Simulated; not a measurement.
# Ga2S3 (Imm2): G0W0 under other settings

Aim: change settings of a G0W0 run on Ga2S3 (Imm2) and see what moves.

Method: G0W0 on LDA, plane waves, PAW; PAW set soft_1.

### 1. The starting structure

The structure is orthorhombic, space group Imm2 (No. 44). The conventional cell has a = 3.673 Å, b = 11.141 Å, c = 5.346 Å, α = 90.00°, β = 90.00°, γ = 90.00°. Nearest to Ga lie 4 S at 2.20 to 2.32 Å. Nearest to S lie 3 Ga at 2.32 Å. Nearest to S lie 2 Ga at 2.20 Å. Farther neighbours and most contacts between anions are not listed.

The cell and positions are those that the Materials Project relaxed with its own functionals (PBE, PBE+U or r2SCAN), kept fixed.

### 2. The base run: 4×4×4 mesh, 248 empty bands, screening to 100 eV, PAW set soft_1 files

G0W0 replaces the xc potential by the self-energy, built once from these orbitals. Only a window of levels is corrected, while the sums run over the empty bands that the input names. This step takes PAW set soft_1 files.

input.yaml reads:

```yaml
crystal:
  lattice:
    - [-1.83633776, 5.57061928, 2.67305246]
    - [1.83633776, -5.57061928, 2.67305246]
    - [1.83633776, 5.57061928, -2.67305246]
  atoms:
    - { symbol: Ga, position: [0.16642079, 0.00736566, 0.15905513] }
    - { symbol: Ga, position: [0.84831053, 0.00736566, 0.84094487] }
    - { symbol: S, position: [0.90747666, 0.24172383, 0.66575283] }
    - { symbol: S, position: [0.575971, 0.24172383, 0.33424717] }
    - { symbol: S, position: [0.25182003, 0.25182003, 0.0] }
kpoints:
  mp_grid: { grid: [4, 4, 4] }
hamiltonian:
  xc: lda
  pseudopotentials: { kind: paw, paw: { folder: soft_1 }, xc_functional: pbe }
scf:
  occupations: { method: fixed }
gw:
  n_empty_bands: 248
  ecut_chi: 100
  qp_bands: [v2, c2]
  qp_kpoints: band_edges
  screening: { model: contour_deformation }
```

Launch:

```
$ dft run input.yaml --threads 2 --pin off --max-ram 92160MiB --backend cuda --events-out ev --progress --plain --runs-dir out --devices 1 --max-vram 13GiB
```

Numbers of over 12 decimals in the logs are rounded to 6 here.

Log:

```text
GPUs: using 1 of 1 available (devices: 1).
Engine: dft, x86_64-unknown-linux-gnu
Pseudopotentials: kind: paw
Pseudopotential: Ga, paw, valence charge 13, recommended cutoff 420 eV (normal), soft_1/Ga.paw
Pseudopotential: S, paw, valence charge 6, recommended cutoff 420 eV (normal), soft_1/S.paw
Functional definition: SPW92
  exchange = slater_x
  correlation = pw_c
device memory: the entry about to start is reckoned to put 1.3 GiB on a device that reports 50.0 GiB free (of which the cap on the GPU budget leaves the run 13.0 GiB)
GPU FFT provider: cuFFT
GPU libraries: cuBLAS 13.8.2, cuFFT 12.4.0, cuSOLVER 12.3.4
Crystal: 5 atoms, lattice volume = 109.376 Å³
Basis set: ecut = 420 eV, 2133 PW (Γ)
Bands: 27, of which v1, the nominal top of the filled ones, is band 22 counted from 1 (21 counted from 0)
Symmetry: 4 space group operations
Space group: Imm2 (ITA 44), of the structure as read, at distance tolerance 4.8e-5 Å
k-points: 18 of 64 (time reversal used)
Non-local potential: Ga, projectors of the file, l = 0: 2, l = 1: 2, l = 2: 3, l = 3: 1
Non-local potential: S, projectors of the file, l = 0: 2, l = 1: 2, l = 2: 1
PAW form: soft (Blöchl's): semilocal exchange-correlation on the pseudo side does not see the compensation charge
PAW frozen core: Ga, regenerated for the run's functional, and the local potential with it (the file was generated under x = pbe(κ = 0.804, μ = 0.219515), c = pbe(β = 0.066725))
PAW frozen core: S, regenerated for the run's functional, and the local potential with it (the file was generated under x = pbe(κ = 0.804, μ = 0.219515), c = pbe(β = 0.066725))
PAW one-centre angular grid: Ga, 590 points (default); XC on 64 Gauss nodes
PAW one-centre angular grid: S, 110 points (default); XC on 64 Gauss nodes
Initial density: superposition of atomic densities (chi_scale 0.1, normalization cell, long waves kept (reshape's long-wave potential 0.05 eV rms))
Initial wavefunctions: pseudopotential atomic-orbital guess
GPU buffer pool allocated for 91125 grid points (all kernels)
GPU transforms: local potential and band sums: pruned to the plane-wave sphere, on 45×45×45
Functional: x = slater, c = lda
SCF iter   1: F=—  HF=-10026.405314 eV  |F-HF|=—  |Δ(HF+E_count)|=         —  Δρ=4.82e-2  dr2=1.66e0  ethr=3.10e-3  ⟨swp⟩=5.0  Hψ=1962  notcnv=0  defer=51
preconditioner: auto → Resta (q_TF=auto, 2.344 Å⁻¹)  ε∞=3.7  [insulator: Δε(μ)=1.680 eV  Ē_g=14.274 eV  n_scr=20 (ndim 8)  ℏωp=23.6 eV  f_vac=0.000  ε∞_Penn≈3.7]
SCF iter   2: F=—  HF=-10025.981974 eV  |F-HF|=—  |Δ(HF+E_count)|=   4.23e-1  Δρ=2.24e-2  dr2=4.01e-1  ethr=3.10e-3  ⟨swp⟩=3.0  Hψ=1063  notcnv=0  defer=52
SCF iter   3: F=—  HF=-10025.840784 eV  |F-HF|=—  |Δ(HF+E_count)|=   1.41e-1  Δρ=5.98e-3  dr2=3.20e-2  ethr=9.11e-4  ⟨swp⟩=2.2  Hψ=915  notcnv=0  defer=52
[...]
E_band       = -200.734203
  E_kinetic    = 540.528212
  E_local      = -4060.316118  (includes V_loc(G=0)·N_el)
  E_nonlocal   = -73.004626
  E_hartree    = 2304.887803
  E_xc         = -388.845057
  E_vxc        = -359.366366  (∫ρ·V_xc dr)
  E_paw        = -5566.016089  (= ΣΔE_a)
  E_vpaw       = -858.349661  (= ΣTr[D̂ρ^β])
  E_aug_tail   = -0.000422  (compensation charges beyond the density's cutoff)
  E_ewald      = -2786.967918
  E_core_change = 3.916556  (= ΣΔE_core)
  E_smearing   = -0.000000  (= −TS)
  E_closure    = 0.000000  (closes the sum)
  Σ components = -10025.817659   (vs F -10025.817659, Δ=0.00e0)
--- Band table (eV; the first three rows and the last of 18) ---
  k-point 0: bands = [... 18 lower, 3.2905, 4.4218, 4.4980, 5.3788, 6.7587, 7.9377, 9.4786, 10.5210, ... 1 higher]
  k-point 1: bands = [... 18 lower, 2.5363, 3.6329, 3.9167, 4.3308, 8.1935, 9.1559, 9.4922, 9.7085, ... 1 higher]
  k-point 2: bands = [... 18 lower, 2.9359, 2.9545, 3.3958, 3.6351, 7.7277, 7.8402, 8.6865, 9.3800, ... 1 higher]
  k-point 17: bands = [... 18 lower, 3.2690, 3.4788, 3.5553, 5.5098, 7.5066, 7.7481, 7.8126, 10.2466, ... 1 higher]
--- G₀W₀: contour deformation, 7 samples at zero and on the imaginary axis and 1 off it, 64 q-points, 248 empty bands' worth ---
  eigenvalues of the whole cell's RPA ε∞ on this k-mesh (on a slab, of 1 + 4πα/V) = 5.9395, 6.1795, 7.2845; static W/v taken at q = 0 is 0.150572
  gw.qp_kpoints: band_edges: 10 of 18 stored k-points solved, in 1 pass; an edge of the gap read off the rows below is read off those points alone
    valence top: of the k-points left out ik 3 came nearest to being solved in a further pass, in band 22 (counted from 1, as in the quasiparticle table): it holds the edge there only if its correction is more favourable than any solved in that band by at least 0.898 eV; those differ by 0.020 eV
    conduction bottom: of the k-points left out ik 3 came nearest to being solved in a further pass, in band 23 (counted from 1, as in the quasiparticle table): it holds the edge there only if its correction is more favourable than any solved in that band by at least 0.788 eV; those differ by 0.322 eV
    ik  band        ε_KS         Σx   Σc(E_QP)       V_xc       Z   E_QP_lin       E_QP  E_QP is
     0    21      4.4980   -19.0445     1.9889   -16.5473  0.7529     3.9852     3.9897  root
     0    22      5.3788   -18.6890     2.3570   -15.7460  0.7428     4.7859     4.7928  root
     0    23      6.7587   -10.2393    -3.7738   -14.8055  0.7835     7.5606     7.5511  root
     0    24      7.9377    -8.1776    -4.2387   -13.1679  0.7841     8.6997     8.6893  root
     2    21      3.3958   -17.9781     2.5614   -14.8254  0.7381     2.7963     2.8045  root
     2    22      3.6351   -17.5981     2.6344   -14.3577  0.7275     3.0170     3.0292  root
     2    23      7.7277    -6.7332    -3.7944   -11.0600  0.7982     8.2643     8.2601  root
     2    24      7.8402    -9.0843    -3.9639   -13.8655  0.7815     8.6692     8.6575  root
[...]
17    21      3.5553   -19.2705     2.1360   -16.6294  0.7558     3.0457     3.0502  root
    17    22      5.5098   -18.8299     2.3881   -15.8507  0.7427     4.9116     4.9187  root
    17    23      7.5066    -7.2647    -4.0029   -11.8986  0.7934     8.1441     8.1376  root
    17    24      7.7481   -10.5675    -4.1878   -15.6530  0.7717     8.6614     8.6457  root
[key lines of the parts left out:]
SCF converged after 9 iterations
Free energy (F): -10025.817659 eV
Fermi energy:    5.509839 eV
```

Elapsed: 22 s, on 1 × NVIDIA H100 80GB HBM3 (shared by 6 runs) with 2 threads of AMD EPYC 7R13 (Zen 3), shared host; peak memory 1.4 GiB; 34 s of CPU time.

This step gave:

```yaml
bands_summed: 270
rpa_eps_infinity_on_this_mesh_eigenvalues: 5.940, 6.179, 7.284
plane_waves_in_the_screening_matrix: 239
q_points_in_the_mesh: 64
g0w0_gap_on_the_mesh: 2.632 eV
k_of_the_valence_top: -0.5, -0.5, -0.5
k_of_the_conduction_bottom: 0, 0, 0
starting_gap_on_the_mesh: 1.249 eV
z_at_the_valence_top: 0.7427
z_at_the_conduction_bottom: 0.7835
least_direct_g0w0_gap_on_the_computed_points: 2.758 eV
```

The gap on the mesh goes from 1.25 eV to 2.63 eV, a correction of +1.38 eV. Between the two edge states, bare exchange in place of the xc potential would open the gap by 7.55 eV, and correlation takes back 6.16 eV.

### 3. Variant: larger pair-density box

Edit input.yaml of step 2 so:

```diff
@@ -24 +24,2 @@
   screening: { model: contour_deformation }
+  ecutfock_ratio: 2
```

Log:

```text
GPUs: using 1 of 1 available (devices: 1).
[...]
GPU FFT provider: cuFFT
GPU libraries: cuBLAS 13.8.2, cuFFT 12.4.0, cuSOLVER 12.3.4
Crystal: 5 atoms, lattice volume = 109.376 Å³
Basis set: ecut = 420 eV, 2133 PW (Γ)
Bands: 27, of which v1, the nominal top of the filled ones, is band 22 counted from 1 (21 counted from 0)
Symmetry: 4 space group operations
[...]
k-points: 18 of 64 (time reversal used)
[...]
GPU buffer pool allocated for 91125 grid points (all kernels)
[...]
SCF iter   1: F=—  HF=-10026.405314 eV  |F-HF|=—  |Δ(HF+E_count)|=         —  Δρ=4.82e-2  dr2=1.66e0  ethr=3.10e-3  ⟨swp⟩=5.0  Hψ=1962  notcnv=0  defer=51
[...]
SCF iter   9: F=-10025.817659 eV  HF=-10025.817659 eV  |F-HF|=1.18e-8  |Δ(HF+E_count)|=   1.18e-7  Δρ=4.45e-6  dr2=3.27e-8  ethr=2.27e-10  ⟨swp⟩=10.6  Hψ=2349  notcnv=0
SCF 1 converged in 9 iterations: F = -10025.817659 eV  dr2 = 3.27e-8
[...]
NSCF: frozen V_eff on 18 k-points, pencils in batches of 32, up to order 108
[...]
NSCF: frozen V_eff on 18 k-points
G₀W₀ screening: q 1/18
[... further progress lines ...]
[...]
SCF converged after 9 iterations
Free energy (F): -10025.817659 eV
[...]
Internal energy: -10025.817659 eV  (E = F + TS)
E sigma→0 (E₀):  -10025.817659 eV
Fermi energy:    5.509839 eV
[...]
--- Band table (eV; the first three rows and the last of 18) ---
  k-point 0: bands = [... 18 lower, 3.2905, 4.4218, 4.4980, 5.3788, 6.7587, 7.9377, 9.4786, 10.5210, ... 1 higher]
  k-point 1: bands = [... 18 lower, 2.5363, 3.6329, 3.9167, 4.3308, 8.1935, 9.1559, 9.4922, 9.7085, ... 1 higher]
  k-point 2: bands = [... 18 lower, 2.9359, 2.9545, 3.3958, 3.6351, 7.7277, 7.8402, 8.6865, 9.3800, ... 1 higher]
  k-point 17: bands = [... 18 lower, 3.2690, 3.4788, 3.5553, 5.5098, 7.5066, 7.7481, 7.8126, 10.2466, ... 1 higher]
[...]
0    21      4.4980   -19.0445     1.9889   -16.5473  0.7529     3.9852     3.9897  root
     0    22      5.3788   -18.6890     2.3570   -15.7460  0.7428     4.7859     4.7928  root
     0    23      6.7587   -10.2393    -3.7738   -14.8055  0.7835     7.5606     7.5511  root
     0    24      7.9377    -8.1776    -4.2387   -13.1679  0.7841     8.6997     8.6893  root
     2    21      3.3958   -17.9781     2.5614   -14.8254  0.7381     2.7963     2.8045  root
     2    22      3.6351   -17.5981     2.6344   -14.3577  0.7275     3.0170     3.0292  root
     2    23      7.7277    -6.7332    -3.7944   -11.0600  0.7982     8.2643     8.2601  root
     2    24      7.8402    -9.0843    -3.9639   -13.8655  0.7815     8.6692     8.6575  root
[...]
17    21      3.5553   -19.2705     2.1360   -16.6294  0.7558     3.0457     3.0502  root
    17    22      5.5098   -18.8299     2.3881   -15.8507  0.7427     4.9116     4.9187  root
    17    23      7.5066    -7.2647    -4.0029   -11.8986  0.7934     8.1441     8.1376  root
    17    24      7.7481   -10.5675    -4.1878   -15.6530  0.7717     8.6614     8.6457  root
```

Wall time 57 s (1 × NVIDIA H100 80GB HBM3 (shared by 6 runs) with 2 threads); peak memory 1.4 GiB; 79 s of CPU time.

The G0W0 gap on the mesh is 2.632 eV.

Against the base:

| setting | base | variant |
| --- | --- | --- |
| ecutfock ratio | - | 2 |

| quantity | variant | base |
| --- | --- | --- |
| starting gap on the mesh | 1.249 | 1.249 |
| G0W0 gap on the mesh | 2.632 | 2.632 |
| least direct G0W0 gap on the computed points | 2.758 | 2.758 |
| Z at the valence top | 0.743 | 0.743 |
| Z at the conduction bottom | 0.783 | 0.783 |

### 4. Variant: guard bands

Edit input.yaml of step 3 so:

```diff
@@ -19,4 +19,4 @@
 gw:
-  n_empty_bands: 248
-  ecut_chi: 100
+  n_empty_bands: 177
+  ecut_chi: 80
   qp_bands: [v2, c2]
@@ -24,2 +24,2 @@
   screening: { model: contour_deformation }
-  ecutfock_ratio: 2
+  n_guard_bands: 12
```

Log:

```text
GPUs: using 1 of 1 available (devices: 1).
[...]
GPU FFT provider: cuFFT
GPU libraries: cuBLAS 13.8.2, cuFFT 12.4.0, cuSOLVER 12.3.4
Crystal: 5 atoms, lattice volume = 109.376 Å³
Basis set: ecut = 420 eV, 2133 PW (Γ)
Bands: 27, of which v1, the nominal top of the filled ones, is band 22 counted from 1 (21 counted from 0)
Symmetry: 4 space group operations
[...]
k-points: 18 of 64 (time reversal used)
[...]
GPU buffer pool allocated for 91125 grid points (all kernels)
[...]
SCF iter   1: F=—  HF=-10026.405314 eV  |F-HF|=—  |Δ(HF+E_count)|=         —  Δρ=4.82e-2  dr2=1.66e0  ethr=3.10e-3  ⟨swp⟩=5.0  Hψ=1962  notcnv=0  defer=51
[...]
SCF iter   9: F=-10025.817659 eV  HF=-10025.817659 eV  |F-HF|=1.18e-8  |Δ(HF+E_count)|=   1.18e-7  Δρ=4.45e-6  dr2=3.27e-8  ethr=2.27e-10  ⟨swp⟩=10.6  Hψ=2349  notcnv=0
SCF 1 converged in 9 iterations: F = -10025.817659 eV  dr2 = 3.27e-8
[...]
G₀W₀ screening: q 1/18
[... further progress lines ...]
[...]
SCF converged after 9 iterations
Free energy (F): -10025.817659 eV
[...]
Internal energy: -10025.817659 eV  (E = F + TS)
E sigma→0 (E₀):  -10025.817659 eV
Fermi energy:    5.509839 eV
[...]
--- Band table (eV; the first three rows and the last of 18) ---
  k-point 0: bands = [... 18 lower, 3.2905, 4.4218, 4.4980, 5.3788, 6.7587, 7.9377, 9.4786, 10.5210, ... 1 higher]
  k-point 1: bands = [... 18 lower, 2.5363, 3.6329, 3.9167, 4.3308, 8.1935, 9.1559, 9.4922, 9.7085, ... 1 higher]
  k-point 2: bands = [... 18 lower, 2.9359, 2.9545, 3.3958, 3.6351, 7.7277, 7.8402, 8.6865, 9.3800, ... 1 higher]
  k-point 17: bands = [... 18 lower, 3.2690, 3.4788, 3.5553, 5.5098, 7.5066, 7.7481, 7.8126, 10.2466, ... 1 higher]
[...]
0    21      4.4980   -19.0445     2.1001   -16.5473  0.7546     4.0984     4.1010  root
     0    22      5.3788   -18.6890     2.4674   -15.7460  0.7444     4.8988     4.9032  root
     0    23      6.7587   -10.2393    -3.6682   -14.8055  0.7845     7.6697     7.6567  root
     0    24      7.9377    -8.1776    -4.1604   -13.1679  0.7846     8.7807     8.7676  root
     2    21      3.3958   -17.9781     2.6610   -14.8254  0.7394     2.8987     2.9041  root
     2    22      3.6351   -17.5981     2.7248   -14.3577  0.7294     3.1117     3.1196  root
     2    23      7.7277    -6.7332    -3.7398   -11.0600  0.7985     8.3199     8.3147  root
     2    24      7.8402    -9.0843    -3.8702   -13.8655  0.7822     8.7664     8.7512  root
[...]
17    21      3.5553   -19.2705     2.2478   -16.6294  0.7572     3.1594     3.1620  root
    17    22      5.5098   -18.8299     2.5007   -15.8507  0.7443     5.0269     5.0313  root
    17    23      7.5066    -7.2647    -3.9386   -11.8986  0.7938     8.2100     8.2019  root
    17    24      7.7481   -10.5675    -4.0738   -15.6530  0.7727     8.7810     8.7598  root
```

Wall time 28 s (1 × NVIDIA H100 80GB HBM3 (shared by 6 runs) with 2 threads); peak memory 1.2 GiB; 35 s of CPU time.

The G0W0 gap on the mesh is 2.625 eV.

Against the base:

| setting | base | variant |
| --- | --- | --- |
| empty bands | 248 | 177 |
| screening cutoff (eV) | 100 | 80 |
| n guard bands | - | 12 |

| quantity | variant | base |
| --- | --- | --- |
| starting gap on the mesh | 1.249 | 1.249 |
| G0W0 gap on the mesh | 2.625 | 2.632 |
| least direct G0W0 gap on the computed points | 2.754 | 2.758 |
| Z at the valence top | 0.744 | 0.743 |
| Z at the conduction bottom | 0.784 | 0.783 |

### 5. Outcome

```json
{
  "base": "2.63 eV, 22 s",
  "larger pair-density box": "2.63 eV, 57 s",
  "guard bands": "2.63 eV, 28 s"
}
```

What this shows: Larger pair-density box: the gap moves by +0.00 eV and the time by a factor of 2.6. Guard bands: the gap moves by −0.01 eV. The variant differs from the base in empty bands, screening cutoff and n guard bands together, so the change can't be laid to one of them. All runs here use a coarse mesh and modest cutoffs; they test settings and are not final values. The many-body steps are scalar-relativistic: spin-orbit coupling is not in them.

[Paths, hosts, dates, memory and timing lines, banners, echoed tables and standing remarks are left out of the program output.]

[Logs are printed without paths, hosts, clocks, repeated set-up lines and the standing remarks that a program may print on its own settings, such as how far it seeks lower states.]

[Runs of the session that timed out or met a known fault of the program may be left out.]

[Cells called generated may have been cut or substituted from an entry of the Crystallography Open Database or the Materials Project.]

[Hosts, paths, dates, database ids (printed as entryN), source tags and the programs' standing remarks are cut or masked in the printed files.]
